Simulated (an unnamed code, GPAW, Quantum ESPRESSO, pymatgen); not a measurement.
# How much do settings and programs move the PBEsol cell of YRh2?, part 2 of 2

The experiment: a structure determination of YRh2 (Zeitschrift fuer Metallkunde 64 197 1973; from the Crystallography Open Database) gives coordinates of symmetry Fd-3m and, in the standard setting, a = 7.4980 Å; the temperature isn't stated. Of 2 other database entries left by a screen for date, conditions and known doubts (one for each paper, copies merged, outliers from papers on other subjects dropped), 1 agrees within 0.3 % on the edges; their volumes differ by -1.6 to -0.4 %. The calculations give a static lattice, without the thermal and zero-point expansion that the measured cell holds, so a cell somewhat smaller than measured can be the better one. Before PBEsol is judged against this, how far do numerical settings and the program move its result?

Plane-wave DFT relaxations.

So far. Step 5 (PBEsol, k-mesh 10×10×10): PBEsol, k-mesh 10×10×10: volume error -2.1 %, against -2.1 % for PBEsol; the edges move by 0.00 % at most. Step 6 (PBEsol, norm-conserving): PBEsol, norm-conserving: volume error -2.0 %, against -2.1 % for PBEsol; the edges move by 0.04 % at most.

## 7. PBEsol (QE, GBRV)

Level of this step: DFT, PBEsol, plane waves, GBRV 1.5 ultrasoft potentials, scalar-relativistic, no spin, cell and ions relaxed at zero pressure, no thermal or zero-point expansion (Quantum ESPRESSO).

Another program, Quantum ESPRESSO, with other potentials tests how much of the PBEsol result belongs to the implementation.

pw.in reads:

```
&control
  calculation = 'vc-relax'
  pseudo_dir = './'
  outdir = './tmp'
  disk_io = 'none'
  tstress = .true.
  tprnfor = .true.
  forc_conv_thr = 3.89e-04
  etot_conv_thr = 1.0e-4
  nstep = 60
/
&system
  ibrav = 0
  nat = 6
  ntyp = 2
  ecutwfc = 40
  ecutrho = 240
  occupations = 'smearing'
  smearing = 'fd'
  degauss = 0.00367
/
&electrons
  conv_thr = 3.0e-08
  mixing_beta = 0.4
  electron_maxstep = 120
/
&ions
/
&cell
  press_conv_thr = 0.15
/
ATOMIC_SPECIES
  Y 88.906 y_pbesol_v1.4.uspp.F.UPF
  Rh 102.906 rh_pbesol_v1.4.uspp.F.UPF
CELL_PARAMETERS angstrom
  0.00000000 3.74900000 3.74900000
  3.74900000 0.00000000 3.74900000
  3.74900000 3.74900000 0.00000000
ATOMIC_POSITIONS crystal
  Y 0.00000000 0.00000000 0.00000000
  Y 0.25000000 0.25000000 0.25000000
  Rh 0.62500000 0.62500000 0.62500000
  Rh 0.12500000 0.62500000 0.62500000
  Rh 0.62500000 0.62500000 0.12500000
  Rh 0.62500000 0.12500000 0.62500000
K_POINTS automatic
  8 8 8 0 0 0
```

Run with:

```
$ OMP_NUM_THREADS=1 mpirun -n 4 pw.x -nk 4 -in pw.in > pw.x.log
```

Numbers of over 12 decimals in the logs are rounded to 6 here.

The log of the run:

```text
Program PWSCF v.7.5 starts

     This program is part of the open-source Quantum ESPRESSO suite
     for quantum simulation of materials; please cite
         "P. Giannozzi et al., J. Phys.:Condens. Matter 21 395502 (2009);
         "P. Giannozzi et al., J. Phys.:Condens. Matter 29 465901 (2017);
         "P. Giannozzi et al., J. Chem. Phys. 152 154105 (2020);
          URL
     in publications or presentations arising from this work. More details at

[...]
-0.00000000  -0.00002347  -0.00000000           -0.00       -3.45       -0.00
  -0.00000000  -0.00000000  -0.00002347           -0.00       -0.00       -3.45

     Message from routine punch:
     Nothing written, as per user request (disk_io='none')

     [... timings left out ...]
=------------------------------------------------------------------------------=
   JOB DONE.
=------------------------------------------------------------------------------=
[key lines of the parts left out:]
!    total energy              =    -870.27453133 Ry
the Fermi energy is    17.5458 ev
convergence has been achieved in  13 iterations
```

Conventional cell: a = 7.4343 Å (-0.85 %); volume 17.120 Å³ an atom.

The last calculation, on a fresh basis, leaves -0.35 GPa. That residue limits the comparison, and a cutoff test may show a larger error.

PBEsol (QE, GBRV): volume error -2.5 %, against -2.1 % for PBEsol; the edges move by 0.13 % at most.

## 8. PBEsol, at most 2 steps

The next run changes the settings shown in the input.

input.yaml reads:

```yaml
crystal:
  lattice:
    - [0.0, 3.749, 3.749]
    - [3.749, 0.0, 3.749]
    - [3.749, 3.749, 0.0]
  atoms:
    - { symbol: "Y", position: [0.0, 0.0, 0.0] }
    - { symbol: "Y", position: [0.25, 0.25, 0.25] }
    - { symbol: Rh, position: [0.625, 0.625, 0.625] }
    - { symbol: Rh, position: [0.125, 0.625, 0.625] }
    - { symbol: Rh, position: [0.625, 0.625, 0.125] }
    - { symbol: Rh, position: [0.625, 0.125, 0.625] }
kpoints:
  mp_grid: { grid: [8, 8, 8] }
scf:
  occupations: { method: fermi_dirac, width: 0.05 }
  max_iter: 80
hamiltonian:
  xc: pbesol
  pseudopotentials: { kind: paw, paw: { folder: soft_1 }, xc_functional: pbe }
relax:
  f_tol: 0.01
  max_steps: 2
  cell: { stress_tol: 0.02 }
output:
  forces: true
  stress: true
```

Run with:

```
$ dft run input.yaml --threads 4 --pin off --max-ram 10240MiB --backend cpu --events-out ev --progress --plain --runs-dir out
```

The log of the run:

```text
The last accepted step is kept in <dir> (removed where the run ends without a failure and the disk answers)
Engine: dft, aarch64-unknown-linux-gnu
Pseudopotentials: kind: paw
Pseudopotential: Y, paw, valence charge 11, recommended cutoff 420 eV (normal), soft_1/Y.paw
Pseudopotential: Rh, paw, valence charge 17, recommended cutoff 420 eV (normal), soft_1/Rh.paw
Functional definition: PBEsol
  exchange = pbesol_x
  correlation = pbesol_c
Crystal: 6 atoms, lattice volume = 105.384 Å³
Basis set: ecut = 420 eV, 2085 PW (Γ), exchange–correlation on 72×72×72 points (8 copies of the dense FFT grid, shifted against one another)
Bands: 54, of which v1, the nominal top of the filled ones, is band 45 counted from 1 (44 counted from 0)
Symmetry: 48 space group operations
Space group: Fd-3m (ITA 227), of the structure as read, at distance tolerance 4.7e-5 Å
k-points: 29 of 512
Non-local potential: Y, projectors of the file, l = 0: 3, l = 1: 2, l = 2: 2, l = 3: 1
Non-local potential: Rh, projectors of the file, l = 0: 3, l = 1: 2, l = 2: 2, l = 3: 1
PAW form: soft (Blöchl's): semilocal exchange-correlation on the pseudo side does not see the compensation charge
PAW frozen core: Y, regenerated for the run's functional, and the local potential with it (the file was generated under x = pbe(κ = 0.804, μ = 0.219515), c = pbe(β = 0.066725))
PAW frozen core: Rh, regenerated for the run's functional, and the local potential with it (the file was generated under x = pbe(κ = 0.804, μ = 0.219515), c = pbe(β = 0.066725))
PAW one-centre angular grid: Y, 590 points (default); XC on 64 Gauss nodes
PAW one-centre angular grid: Rh, 590 points (default); XC on 64 Gauss nodes
Initial density: superposition of atomic densities (chi_scale 0.1, normalization cell, long waves kept (reshape's long-wave potential 0.00 eV rms))
Initial wavefunctions: pseudopotential atomic-orbital guess
Functional: x = pbesol(κ = 0.804, μ = 0.123457), c = pbesol(β = 0.046)
SCF iter   1: F=—  HF=-32968.274241 eV  |F-HF|=—  |Δ(HF+E_count)|=         —  Δρ=2.90e-1  dr2=1.95e2  ethr=3.10e-3  ⟨swp⟩=5.2  Hψ=4738  notcnv=0
preconditioner: auto → Kerker (q_TF=auto, 2.657 Å⁻¹)  [metal: Δε(μ)=0.023 eV  Ē_g=9.220 eV  σ=0.050 eV  W_gap=0.11  n_scr=26 (ndim 8)  ℏωp=26.6 eV  f_vac=0.000  D(μ)=6.20/eV (n_scr^D=58)]
SCF iter   2: F=—  HF=-32951.829294 eV  |F-HF|=—  |Δ(HF+E_count)|=    1.64e1  Δρ=9.43e-2  dr2=2.28e1  ethr=3.10e-3  ⟨swp⟩=3.1  Hψ=3729  notcnv=0  defer=1
SCF iter   3: F=—  HF=-32949.872165 eV  |F-HF|=—  |Δ(HF+E_count)|=    1.96e0  Δρ=2.18e-2  dr2=9.31e-1  ethr=3.10e-3  ⟨swp⟩=2.7  Hψ=2675  notcnv=0  defer=9
SCF iter   4: F=—  HF=-32949.714311 eV  |F-HF|=—  |Δ(HF+E_count)|=   1.58e-1  Δρ=6.41e-3  dr2=5.44e-2  ethr=1.03e-3  ⟨swp⟩=2.8  Hψ=2495  notcnv=0  defer=16
[...]
SCF 2 converged in 9 iterations: F = -32949.695159 eV  dr2 = 1.43e-12
[...]
relax step   2: F+E_penalty+E_count = -32949.69515931 eV  Δ(F+E_penalty+E_count) = +1.369e-2 eV  max|allowed force component| = 2.862e-17 eV/Å  Δτ_max = 0.0000 Å  P = +4.917 GPa  Ω = 100.401 Å³  energy of the carried Pulay correction = +1.592e-3 eV  (9 SCF iters, rejected (line search))
Step failed. What follows is not a result of the run: it is the report of the last solve that finished, which converged after 9 SCF iterations.
Free energy (F): -32949.695159 eV
Harris-Foulkes:  -32949.695159 eV  (|F-HF|=1.46e-11)
Internal energy: -32949.675308 eV  (E = F + TS)
E sigma→0 (E₀):  -32949.685234 eV
Entropy (-TS):   -0.019851 eV (-3.309 meV/atom)
Fermi energy:    18.495701 eV
--- Per-component energies (eV) ---
  E_band       = -616.156763
  E_kinetic    = 2799.470854
  E_local      = -8606.384708  (includes V_loc(G=0)·N_el)
  E_nonlocal   = 1259.560929
  E_hartree    = 3303.115517
  E_xc         = -1164.562094
  E_vxc        = -1430.511425  (∫ρ·V_xc dr)
  E_paw        = -19691.819665  (= ΣΔE_a)
  E_vpaw       = -1244.523342  (= ΣTr[D̂ρ^β])
  E_aug_tail   = -0.000043  (compensation charges beyond the density's cutoff)
  E_ewald      = -10850.458447
  E_core_change = 1.402349  (= ΣΔE_core)
  E_smearing   = -0.019851  (= −TS)
  E_closure    = 0.000000  (closes the sum)
  Σ components = -32949.695159   (vs F -32949.695159, Δ=0.00e0)
--- Forces (eV/Å), atoms counted from 1 ---
  atom   1  Y      0.00000000     0.00000000     0.00000000
  atom   2  Y     -0.00000000    -0.00000000    -0.00000000
  atom   3  Rh     0.00000000     0.00000000     0.00000000
  atom   4  Rh     0.00000000    -0.00000000    -0.00000000
  atom   5  Rh     0.00000000     0.00000000    -0.00000000
  atom   6  Rh     0.00000000    -0.00000000    -0.00000000
  max |Σ_I F_I| component: 1.16e-17 eV/Å
--- Stress (GPa, compression-positive) ---
        4.864382       0.000000       0.000000
        0.000000       4.864382       0.000000
        0.000000       0.000000       4.864382
  P = ⅓ Tr σ = 4.8644 GPa (48.644 kbar)
--- Band table (eV; the first three rows and the last of 29) ---
  k-point 0: bands = [... 41 lower, 17.7478, 17.9448, 17.9448, 18.9621, 18.9621, 18.9621, 20.0626, 20.0626, ... 5 higher]
  k-point 1: bands = [... 41 lower, 17.7183, 18.2838, 18.2838, 18.7649, 18.9285, 18.9285, 19.8550, 20.0625, ... 5 higher]
  k-point 2: bands = [... 41 lower, 17.7100, 17.9550, 18.1916, 18.1916, 19.3959, 19.4104, 19.4104, 20.0623, ... 5 higher]
  k-point 28: bands = [... 41 lower, 17.0446, 17.2383, 17.2383, 18.3902, 18.3902, 19.4277, 19.4277, 20.7752, ... 5 higher]
End of that report.
this run last wrote the structure of step 1 to <dir>
Error: variable-cell relaxation did not converge after 2 steps: max|allowed force component| = 1.00e-17 eV/Å (threshold 1.0e-2), largest principal stress residual = 3.55e0 GPa on the free part of the cell (threshold 2.0e-2). Raise `relax.max_steps` over both its present limit and 2, loosen the thresholds, or start from a cell closer to the target (`relax.cell.p_target` or `relax.cell.sigma_target`). Where this run's directory can be resumed (`checkpoint.write`), a resume goes on for up to `relax.max_steps` more
```

Elapsed: 5.3 s, on 4 threads; peak memory 0.48 GiB.

No converged result was reached; the numbers in the log don't describe the system.

The program's message: “Error: variable-cell relaxation did not converge after 2 steps: max|allowed force component| = 1.00e-17 eV/Å (threshold 1.0e-2), largest principal stress residual = 3.55e0 GPa on the free part of the …”

The fault put into the input: too few relaxation steps (max_steps = 2).

The walk stopped before its thresholds were met. The cure is a larger step limit or a restart from the last geometry.

## 9. All runs together

| run | Δa (%) | ΔV (%) | wall time |
| --- | --- | --- | --- |
| PBEsol | -0.72 | -2.1 | 13 s |
| PBEsol, cutoff 300 eV | -0.61 | -1.8 | 16 s |
| PBEsol, cutoff 600 eV | -0.72 | -2.2 | 18 s |
| PBEsol, k-mesh 10×10×10 | -0.72 | -2.1 | 18 s |
| PBEsol, norm-conserving | -0.68 | -2.0 | 65 s |
| PBEsol (QE, GBRV) | -0.85 | -2.5 | - |

The unnamed code times are on 4 threads of Arm Neoverse V1, shared host.

## 10. What came out

| Item | Value |
| --- | --- |
| measured volume | 17.564 Å³ an atom |
| PBEsol, base settings | 17.187 Å³ an atom (-2.1 %) |
| range over the runs of the table | -2.5 to -1.8 % |

Among the runs of the table, settings and programs move the PBEsol volume by 0.4 points at most (PBEsol (QE, GBRV)) and single edges by 0.13 %, against a volume error of -2.1 % in the base run. A denser mesh and a higher cutoff move no edge by more than 0.01 %. Across programs and their potentials the volume differs by -0.4 points (PBEsol (QE, GBRV)); their own cutoffs and meshes weren't tested, so this compares set-ups and not programs. Thermal and zero-point motion add to the measured volume, from a few tenths of a percent in stiff or open networks to a few percent in soft salts, soft metals and crystals of the lightest elements. A static lattice lacks it, so the fair target lies below the measured volume, by an amount that wasn't calculated. The other entries differ from the reference by up to 1.6 % in volume. The series held 17 more runs that this account leaves out, of which 5 used unsound settings on purpose. Their results may lie outside the ranges given here.

[Logs are printed without paths, hosts, clocks, repeated set-up lines and the standing remarks that a program may print on its own settings, such as how far it seeks lower states.]

[Hosts, paths, dates, database ids (printed as entryN), source tags and the programs' standing remarks are cut or masked in the printed files.]

[Quantum ESPRESSO's closing line is left out.]
